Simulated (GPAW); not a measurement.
# Near-edge structure at the V K edge of BaVO3 (Pm-3m)

Aim: the near-edge shape at the V K edge of BaVO3 (Pm-3m), and what the core hole does to it.

Main program and level: GPAW 26.7.0; X-ray absorption from dipole matrix elements to empty bands, plane-wave PAW LDA+U.

Most raw output is cut from this account.

## (1) Set-up

The structure is cubic, space group Pm-3m (No. 221). Conventional cell: a = 3.982 Å, b = 3.982 Å, c = 3.982 Å, α = 90.00°, β = 90.00°, γ = 90.00°. Nearest to Ba lie 12 O at 2.82 Å. Nearest to V lie 6 O at 1.99 Å. O has 2 V at 1.99 Å and 4 Ba at 2.82 Å nearest. Farther neighbours and most contacts between anions are not listed.

Coordinates:

```
Ba V O
1.0
     3.98249    0.00000    0.00000
     0.00000    3.98249    0.00000
     0.00000    0.00000    3.98249
Ba V O
1 1 3
Direct
  0.00000 0.00000 0.00000
  0.50000 0.50000 0.50000
  0.50000 0.50000 0.00000
  0.00000 0.50000 0.50000
  0.50000 0.00000 0.50000
```

## (2) Ground state of the crystal

A plain self-consistent run shows whether there is a gap and which moments survive; both decide the set-up of the core-hole run.

Input file scf.py:

```python
import numpy as np
from ase import Atoms
from ase.parallel import parprint, paropen
from gpaw import GPAW, PW, FermiDirac, Mixer, MixerDif, setup_paths
from gpaw.test import gen
setup_paths.insert(0, '.')
gen('V', name='nch1s', xcname='LDA', corehole=(1, 0, 0), write_xml=True)
from gpaw.mpi import world
world.barrier()

atoms = Atoms('BaVO3',
    cell=[[3.982485, 0, 0],
     [0, 3.982485, 0],
     [0, 0, 3.982485]],
    scaled_positions=[[0, 0, 0],
     [0.5, 0.5, 0.5],
     [0.5, 0.5, 0],
     [0, 0.5, 0.5],
     [0.5, 0, 0.5]],
    magmoms=[0.0, 2.0, 0.0, 0.0, 0.0],
    pbc=True)
atoms.calc = calc = GPAW(legacy_gpaw=True, mode=PW(500), xc='LDA', setups={'V': ':d,4', 1: 'nch1s:d,4'},
    kpts={'size': (6, 6, 6), 'gamma': True}, occupations=FermiDirac(0.05),
    charge=0, mixer=MixerDif(0.05, 8, 50), maxiter=150,
    convergence={'density': 0.0001}, txt='scf.txt')
energy = atoms.get_potential_energy() + calc.get_reference_energy()
ef = calc.get_fermi_level()
out = dict(energy=energy, fermi=ef, forces=atoms.get_forces().tolist(), magmoms=atoms.get_magnetic_moments().tolist())
parprint(f'all-electron energy {energy:.4f} eV, Fermi level {ef:.4f} eV')
ev = np.array([[calc.get_eigenvalues(k, s) for k in range(len(calc.get_ibz_k_points()))] for s in range(calc.get_number_of_spins())])
out['homo'], out['lumo'], out['counts'] = ev[ev < ef].max(), ev[ev > ef].min(), sorted(set((ev < ef).sum((0, 2)).tolist()))
out['filled'] = (ev[:, 0] < ef).sum(1).tolist()
import json
with paropen('out.json', 'w') as f:
    json.dump(out, f)
```

Started as:

```console
$ OMP_NUM_THREADS=1 mpirun -n 4 gpaw python scf.py
```

Wall time 31 s (4 MPI ranks of Arm Neoverse V2, shared host); peak memory 0.23 GiB.

The mesh shows no gap, so the system is treated as a metal and the core electron is put at the Fermi level (neutral cell).

Site moments (μB): -0.01, 1.25, -0.07, -0.07, -0.07.

## (3) Spectrum without a core hole, V atom 2

Without a hole the spectrum is the empty density of states of the right symmetry on the absorber, weighted by matrix elements. It needs only the small cell and serves as the baseline. The data set with a hole of occupation 0 only carries the core orbital.

The absorber has 6 O at 1.99 Å (octahedral, site symmetry m-3m).

Input file xas.py:

```python
import numpy as np
from ase import Atoms
from ase.parallel import parprint, paropen
from gpaw import GPAW, PW, FermiDirac, Mixer, MixerDif, setup_paths
from gpaw.test import gen
setup_paths.insert(0, '.')
gen('V', name='nch1s', xcname='LDA', corehole=(1, 0, 0), write_xml=True)
from gpaw.mpi import world
world.barrier()

atoms = Atoms('BaVO3',
    cell=[[3.982485, 0, 0],
     [0, 3.982485, 0],
     [0, 0, 3.982485]],
    scaled_positions=[[0, 0, 0],
     [0.5, 0.5, 0.5],
     [0.5, 0.5, 0],
     [0, 0.5, 0.5],
     [0.5, 0, 0.5]],
    magmoms=[0.0, 2.0, 0.0, 0.0, 0.0],
    pbc=True)
atoms.calc = calc = GPAW(legacy_gpaw=True, mode=PW(500), xc='LDA', setups={'V': ':d,4', 1: 'nch1s:d,4'},
    kpts={'size': (9, 9, 9), 'gamma': True}, occupations=FermiDirac(0.1),
    charge=0, mixer=MixerDif(0.05, 8, 50), maxiter=150,
    convergence={'density': 0.0001}, txt='scf.txt')
energy = atoms.get_potential_energy() + calc.get_reference_energy()
ef = calc.get_fermi_level()
out = dict(energy=energy, fermi=ef, forces=atoms.get_forces().tolist(), magmoms=atoms.get_magnetic_moments().tolist())
parprint(f'all-electron energy {energy:.4f} eV, Fermi level {ef:.4f} eV')
ev = np.array([[calc.get_eigenvalues(k, s) for k in range(len(calc.get_ibz_k_points()))] for s in range(calc.get_number_of_spins())])
out['homo'], out['lumo'], out['counts'] = ev[ev < ef].max(), ev[ev > ef].min(), sorted(set((ev < ef).sum((0, 2)).tolist()))
out['filled'] = (ev[:, 0] < ef).sum(1).tolist()

from ase.units import Ha
from gpaw.xas import dipole_matrix_elements
nb = int(calc.get_number_of_electrons() / 2) + 46
top, nb = nb, nb + 8 + nb // 12
nscf = calc.fixed_density(kpts={'size': (4, 4, 4), 'gamma': True}, nbands=nb,
    convergence={'bands': top, 'eigenstates': 1e-5}, maxiter=60, txt='nscf.txt')
cell = atoms.cell.array
ops = [cell.T @ U.T @ np.linalg.inv(cell.T) for U in nscf.wfs.kd.symmetry.op_scc]
E = np.arange(-25, 34, 0.1)
fwhm = np.interp(E, [4, 25], [1.01, 3.5])
Y, X, zero, highest = 0, 0, 1e9, 1e9
for spin in range(nscf.get_number_of_spins()):
    wfs = nscf.wfs
    A = dipole_matrix_elements(wfs.setups[1])
    eps = np.zeros((wfs.kd.nibzkpts, nb))
    d = np.zeros((3, A.shape[1], wfs.kd.nibzkpts, nb), complex)
    for kpt in wfs.kpt_u:
        if kpt.s == spin and 1 in kpt.P_ani:
            eps[kpt.k] = kpt.eps_n * Ha
            d[:, :, kpt.k] = (kpt.weight * wfs.nspins / 2) ** 0.5 * np.inner(A, kpt.P_ani[1])
    world.sum(eps)
    world.sum(d)
    T = np.einsum('amkn,bmkn->abkn', d, d.conj()).real
    T = sum(np.einsum('ai,ijkn,bj->abkn', R, T, R) for R in ops) / len(ops)
    empty = eps > ef
    zero, highest = min(zero, eps[empty].min()), min(highest, eps[:, top - 1].min())
    lines = [(eps, T, empty)] if spin == 0 else lines + [(eps, T, empty)]
for eps, T, empty in lines:
    f = np.einsum('aakn->akn', T).reshape(3, -1)
    x = eps.ravel() - zero
    w = np.interp(x, E, fwhm) / 2.35482
    g = np.exp(-0.5 * ((E[:, None] - x) / w) ** 2) / (w * (2 * np.pi) ** 0.5)
    Y = Y + (f * empty.ravel()) @ g.T
    X = X + (f * ~empty.ravel()) @ g.T
out.update(E=E.round(2).tolist(), xas=Y.tolist(), xes=X.tolist(), zero=zero, valid=highest - zero, nk=len(eps), nb=nb)
for i in range(0, len(E), 10):
    parprint(f'{E[i]:7.2f}', *(f'{v:10.3e}' for v in Y[:, i]))
import json
with paropen('out.json', 'w') as f:
    json.dump(out, f)
```

Started as:

```console
$ OMP_NUM_THREADS=1 mpirun -n 4 gpaw python xas.py
```

Wall time 31 s (4 MPI ranks); peak memory 0.25 GiB; 2.1 min of CPU time.

The V K spectrum, V atom 2, no core hole (energy from the lowest empty level; intensity scaled to a mean of 1 over the first 20 eV):

```
E (eV)  intensity
  -2.0       0.00
  -1.0       0.00
   0.0       0.01
   1.0       0.00
   2.0       0.05
   3.0       0.23
   4.0       0.41
   5.0       0.20
   6.0       0.11
   7.0       0.23
   8.0       0.12
   9.0       0.11
  10.0       0.15
  11.0       0.58
  12.0       1.40
  13.0       2.05
  14.0       2.44
  15.0       2.24
  16.0       2.05
  17.0       2.06
  18.0       2.22
  19.0       2.28
  20.0       2.07
  21.0       1.80
  22.0       1.80
  23.0       2.03
  24.0       2.15
  25.0       2.13
  26.0       2.10
  27.0       2.08
  28.0       1.94
  29.0       1.63
  30.0       1.39
  31.0       1.37
  32.0       1.46
```

Main maxima below 30 eV (height): 4.1 eV (0.41), 7.0 eV (0.23), 14.1 eV (2.44), 18.7 eV (2.29) and 24.2 eV (2.15). A K edge sees empty p states. The first eV above the zero hold little dipole weight, as the lowest empty bands are of d character; the main edge, of 4p character, rises through 0.6 near 11 eV above the zero.

The same matrix elements for filled bands give the V K emission of V atom 2 (ground-state approximation; energy from the lowest empty level, largest value 1):

```
E (eV)  emission
-24.00      0.00
-23.25      0.00
-22.50      0.00
-21.75      0.00
-21.00      0.00
-20.25      0.00
-19.50      0.00
-18.75      0.02
-18.00      0.25
-17.25      0.58
-16.50      0.12
-15.75      0.00
-15.00      0.00
-14.25      0.00
-13.50      0.00
-12.75      0.00
-12.00      0.00
-11.25      0.01
-10.50      0.01
 -9.75      0.00
 -9.00      0.00
 -8.25      0.00
 -7.50      0.00
 -6.75      0.00
 -6.00      0.08
 -5.25      0.41
 -4.50      0.98
 -3.75      0.46
 -3.00      0.19
 -2.25      0.15
 -1.50      0.06
 -0.75      0.00
  0.00      0.00
  0.75      0.00
  1.50      0.00
  2.25      0.00
  3.00      0.00
```

Emission maxima: -17.4 eV (0.60) and -4.4 eV (1.00).

## (4) Supercell without a hole, the energy reference

The photon energy needs a difference of total energies, so the cell and mesh of the coming hole run are first run without a hole.

scf.py: that of step 2 with these lines changed.

```diff
@@ -10,15 +10,30 @@
 
-atoms = Atoms('BaVO3',
-    cell=[[3.982485, 0, 0],
-     [0, 3.982485, 0],
-     [0, 0, 3.982485]],
+atoms = Atoms('Ba4V4O12',
+    cell=[[3.982485, 3.982485, 3.982485],
+     [-3.982485, 3.982485, -3.982485],
+     [-3.982485, -3.982485, 3.982485]],
     scaled_positions=[[0, 0, 0],
+     [0, 0.5, 0.5],
+     [0.5, 0, 0.5],
+     [0.5, 0.5, 0],
+     [0.5, 0, 0],
      [0.5, 0.5, 0.5],
-     [0.5, 0.5, 0],
-     [0, 0.5, 0.5],
-     [0.5, 0, 0.5]],
-    magmoms=[0.0, 2.0, 0.0, 0.0, 0.0],
+     [0, 0, 0.5],
+     [0, 0.5, 0],
+     [0.25, 0, 0.75],
+     [0.25, 0.5, 0.25],
+     [0.75, 0, 0.25],
+     [0.75, 0.5, 0.75],
+     [0.5, 0.25, 0.25],
+     [0.5, 0.75, 0.75],
+     [0, 0.25, 0.75],
+     [0, 0.75, 0.25],
+     [0.25, 0.75, 0],
+     [0.25, 0.25, 0.5],
+     [0.75, 0.75, 0.5],
+     [0.75, 0.25, 0]],
+    magmoms=[0.0, 0.0, 0.0, 0.0, 2.0, 2.0, 2.0, 2.0, 0.0, 0.0, 0.0, 0.0, 0.0, 0.0, 0.0, 0.0, 0.0, 0.0, 0.0, 0.0],
     pbc=True)
-atoms.calc = calc = GPAW(legacy_gpaw=True, mode=PW(500), xc='LDA', setups={'V': ':d,4', 1: 'nch1s:d,4'},
-    kpts={'size': (6, 6, 6), 'gamma': True}, occupations=FermiDirac(0.05),
+atoms.calc = calc = GPAW(legacy_gpaw=True, mode=PW(500), xc='LDA', setups={'V': ':d,4', 4: 'nch1s:d,4'},
+    kpts={'size': (3, 3, 3), 'gamma': True}, occupations=FermiDirac(0.1),
     charge=0, mixer=MixerDif(0.05, 8, 50), maxiter=150,
```

Started as:

```console
$ OMP_NUM_THREADS=1 mpirun -n 4 gpaw python scf.py
```

The job ended after 10 min (4 MPI ranks; peak memory 0.3 GiB).

The run stopped without converging, so none of its numbers is a property of the system.

The iterations didn't settle within their limit, so this step gives no result.

## (5) Spectrum with XCH, V atom 2

The holes are 6.9 Å apart. In GPAW the data set carries the hole's charge, so charge=0 means a charged cell and charge=-1 a neutral one. The excited electron is kept in the cell, where it fills the lowest empty states and screens the hole. After the field has converged, empty bands are computed with the density fixed and the dipole matrix elements are summed.

xas.py: that of step 3 with these lines changed.

```diff
@@ -6,3 +6,3 @@
 setup_paths.insert(0, '.')
-gen('V', name='nch1s', xcname='LDA', corehole=(1, 0, 0), write_xml=True)
+gen('V', name='fch1s', xcname='LDA', corehole=(1, 0, 1), write_xml=True)
 from gpaw.mpi import world
@@ -10,16 +10,31 @@
 
-atoms = Atoms('BaVO3',
-    cell=[[3.982485, 0, 0],
-     [0, 3.982485, 0],
-     [0, 0, 3.982485]],
+atoms = Atoms('Ba4V4O12',
+    cell=[[3.982485, 3.982485, 3.982485],
+     [-3.982485, 3.982485, -3.982485],
+     [-3.982485, -3.982485, 3.982485]],
     scaled_positions=[[0, 0, 0],
+     [0, 0.5, 0.5],
+     [0.5, 0, 0.5],
+     [0.5, 0.5, 0],
+     [0.5, 0, 0],
      [0.5, 0.5, 0.5],
-     [0.5, 0.5, 0],
-     [0, 0.5, 0.5],
-     [0.5, 0, 0.5]],
-    magmoms=[0.0, 2.0, 0.0, 0.0, 0.0],
+     [0, 0, 0.5],
+     [0, 0.5, 0],
+     [0.25, 0, 0.75],
+     [0.25, 0.5, 0.25],
+     [0.75, 0, 0.25],
+     [0.75, 0.5, 0.75],
+     [0.5, 0.25, 0.25],
+     [0.5, 0.75, 0.75],
+     [0, 0.25, 0.75],
+     [0, 0.75, 0.25],
+     [0.25, 0.75, 0],
+     [0.25, 0.25, 0.5],
+     [0.75, 0.75, 0.5],
+     [0.75, 0.25, 0]],
+    magmoms=[0.0, 0.0, 0.0, 0.0, 2.0, 2.0, 2.0, 2.0, 0.0, 0.0, 0.0, 0.0, 0.0, 0.0, 0.0, 0.0, 0.0, 0.0, 0.0, 0.0],
     pbc=True)
-atoms.calc = calc = GPAW(legacy_gpaw=True, mode=PW(500), xc='LDA', setups={'V': ':d,4', 1: 'nch1s:d,4'},
-    kpts={'size': (9, 9, 9), 'gamma': True}, occupations=FermiDirac(0.1),
-    charge=0, mixer=MixerDif(0.05, 8, 50), maxiter=150,
+atoms.calc = calc = GPAW(legacy_gpaw=True, mode=PW(500), xc='LDA', setups={'V': ':d,4', 4: 'fch1s:d,4'},
+    kpts={'size': (3, 3, 3), 'gamma': True}, occupations=FermiDirac(0.1),
+    charge=-1, mixer=MixerDif(0.05, 8, 50), maxiter=150,
     convergence={'density': 0.0001}, txt='scf.txt')
@@ -35,5 +50,5 @@
 from gpaw.xas import dipole_matrix_elements
-nb = int(calc.get_number_of_electrons() / 2) + 46
+nb = int(calc.get_number_of_electrons() / 2) + 173
 top, nb = nb, nb + 8 + nb // 12
-nscf = calc.fixed_density(kpts={'size': (4, 4, 4), 'gamma': True}, nbands=nb,
+nscf = calc.fixed_density(kpts={'size': (3, 3, 3), 'gamma': True}, nbands=nb,
     convergence={'bands': top, 'eigenstates': 1e-5}, maxiter=60, txt='nscf.txt')
@@ -41,3 +56,3 @@
 ops = [cell.T @ U.T @ np.linalg.inv(cell.T) for U in nscf.wfs.kd.symmetry.op_scc]
-E = np.arange(-25, 34, 0.1)
+E = np.arange(-6, 34, 0.1)
 fwhm = np.interp(E, [4, 25], [1.01, 3.5])
@@ -46,3 +61,3 @@
     wfs = nscf.wfs
-    A = dipole_matrix_elements(wfs.setups[1])
+    A = dipole_matrix_elements(wfs.setups[4])
     eps = np.zeros((wfs.kd.nibzkpts, nb))
@@ -50,5 +65,5 @@
     for kpt in wfs.kpt_u:
-        if kpt.s == spin and 1 in kpt.P_ani:
+        if kpt.s == spin and 4 in kpt.P_ani:
             eps[kpt.k] = kpt.eps_n * Ha
-            d[:, :, kpt.k] = (kpt.weight * wfs.nspins / 2) ** 0.5 * np.inner(A, kpt.P_ani[1])
+            d[:, :, kpt.k] = (kpt.weight * wfs.nspins / 2) ** 0.5 * np.inner(A, kpt.P_ani[4])
     world.sum(eps)
```

Started as:

```console
$ OMP_NUM_THREADS=1 mpirun -n 4 gpaw python xas.py
```

Wall time 7.1 min (4 MPI ranks); peak memory 0.61 GiB; 28 min of CPU time.

The V K spectrum, V atom 2, excited-electron core hole (neutral cell) (energy from the lowest empty level; intensity scaled to a mean of 1 over the first 20 eV):

```
E (eV)  intensity
  -2.0       0.00
  -1.5       0.00
  -1.0       0.00
  -0.5       0.00
   0.0       0.00
   0.5       0.00
   1.0       0.00
   1.5       0.02
   2.0       0.07
   2.5       0.16
   3.0       0.24
   3.5       0.30
   4.0       0.37
   4.5       0.33
   5.0       0.24
   5.5       0.15
   6.0       0.10
   6.5       0.11
   7.0       0.14
   7.5       0.18
   8.0       0.19
   8.5       0.18
   9.0       0.16
   9.5       0.14
  10.0       0.14
  10.5       0.17
  11.0       0.22
  11.5       0.34
  12.0       0.63
  12.5       1.11
  13.0       1.66
  13.5       2.10
  14.0       2.35
  14.5       2.48
  15.0       2.60
  15.5       2.72
  16.0       2.76
  16.5       2.63
  17.0       2.39
  17.5       2.18
  18.0       2.11
  18.5       2.21
  19.0       2.38
  19.5       2.50
  20.0       2.49
  20.5       2.36
  21.0       2.16
  21.5       1.98
  22.0       1.87
  22.5       1.85
  23.0       1.90
  23.5       1.99
  24.0       2.09
  24.5       2.17
  25.0       2.22
  25.5       2.25
  26.0       2.25
  26.5       2.22
  27.0       2.18
  27.5       2.12
  28.0       2.04
  28.5       1.94
  29.0       1.82
  29.5       1.68
  30.0       1.56
  30.5       1.46
  31.0       1.40
  31.5       1.37
  32.0       1.38
```

Main maxima below 30 eV (height): 4.1 eV (0.37), 15.9 eV (2.76), 19.7 eV (2.51) and 25.7 eV (2.25). A K edge sees empty p states. The first eV above the zero hold little dipole weight, as the lowest empty bands are of d character; the main edge, of 4p character, rises through 0.6 near 12 eV above the zero.

## (6) Spectrum with HCH, V atom 2

The holes are 6.9 Å apart. The data set carries half a charge, which charge=0 leaves uncompensated but for the background. Half a hole is Slater's transition state, a compromise that weakens the attraction. After the field has converged, empty bands are computed with the density fixed and the dipole matrix elements are summed.

Changed against the first core-hole run: core hole from full to half.

xas.py: that of step 5 with these lines changed.

```diff
@@ -6,3 +6,3 @@
 setup_paths.insert(0, '.')
-gen('V', name='fch1s', xcname='LDA', corehole=(1, 0, 1), write_xml=True)
+gen('V', name='hch1s', xcname='LDA', corehole=(1, 0, 0.5), write_xml=True)
 from gpaw.mpi import world
@@ -36,5 +36,5 @@
     pbc=True)
-atoms.calc = calc = GPAW(legacy_gpaw=True, mode=PW(500), xc='LDA', setups={'V': ':d,4', 4: 'fch1s:d,4'},
+atoms.calc = calc = GPAW(legacy_gpaw=True, mode=PW(500), xc='LDA', setups={'V': ':d,4', 4: 'hch1s:d,4'},
     kpts={'size': (3, 3, 3), 'gamma': True}, occupations=FermiDirac(0.1),
-    charge=-1, mixer=MixerDif(0.05, 8, 50), maxiter=150,
+    charge=0, mixer=MixerDif(0.05, 8, 50), maxiter=150,
     convergence={'density': 0.0001}, txt='scf.txt')
```

It took 10 min on 4 MPI ranks; peak memory 0.3 GiB.

The iterations didn't settle within their limit, so this step gives no result.

## (7) Cell without a hole, the energy reference

The cell and mesh change for the next run, so it gets a reference energy of its own.

Input file scf.py:

```python
import numpy as np
from ase import Atoms
from ase.parallel import parprint, paropen
from gpaw import GPAW, PW, FermiDirac, Mixer, MixerDif, setup_paths
from gpaw.test import gen
setup_paths.insert(0, '.')
gen('V', name='nch1s', xcname='LDA', corehole=(1, 0, 0), write_xml=True)
from gpaw.mpi import world
world.barrier()

atoms = Atoms('BaVO3',
    cell=[[3.982485, 0, 0],
     [0, 3.982485, 0],
     [0, 0, 3.982485]],
    scaled_positions=[[0, 0, 0],
     [0.5, 0.5, 0.5],
     [0.5, 0.5, 0],
     [0, 0.5, 0.5],
     [0.5, 0, 0.5]],
    magmoms=[0.0, 2.0, 0.0, 0.0, 0.0],
    pbc=True)
atoms.calc = calc = GPAW(legacy_gpaw=True, mode=PW(500), xc='LDA', setups={'V': ':d,4', 1: 'nch1s:d,4'},
    kpts={'size': (4, 4, 4), 'gamma': True}, occupations=FermiDirac(0.1),
    charge=0, mixer=MixerDif(0.05, 8, 50), maxiter=150,
    convergence={'density': 0.0001}, txt='scf.txt')
energy = atoms.get_potential_energy() + calc.get_reference_energy()
ef = calc.get_fermi_level()
out = dict(energy=energy, fermi=ef, forces=atoms.get_forces().tolist(), magmoms=atoms.get_magnetic_moments().tolist())
parprint(f'all-electron energy {energy:.4f} eV, Fermi level {ef:.4f} eV')
ev = np.array([[calc.get_eigenvalues(k, s) for k in range(len(calc.get_ibz_k_points()))] for s in range(calc.get_number_of_spins())])
out['homo'], out['lumo'], out['counts'] = ev[ev < ef].max(), ev[ev > ef].min(), sorted(set((ev < ef).sum((0, 2)).tolist()))
out['filled'] = (ev[:, 0] < ef).sum(1).tolist()
import json
with paropen('out.json', 'w') as f:
    json.dump(out, f)
```

Started as:

```console
$ OMP_NUM_THREADS=1 mpirun -n 4 gpaw python scf.py
```

Elapsed: 15 s, on 4 MPI ranks; peak memory 0.19 GiB; 61 s of CPU time.

(Continued in part 2 of 2.)

[Logs are printed without paths, hosts, clocks, repeated set-up lines and the standing remarks that a program may print on its own settings, such as how far it seeks lower states.]

[Hosts, paths, dates, database ids (printed as entryN), source tags and the programs' standing remarks are cut or masked in the printed files.]

[Lists of maxima count a maximum above −3 eV only where it reaches 4 % of the highest in the window and stands out from its surroundings by 2 % of it (1.5 % where it reaches 55 %); shoulders and weaker maxima are passed over, and of the rest the first, up to two pre-edge ones and the few strongest are named.]
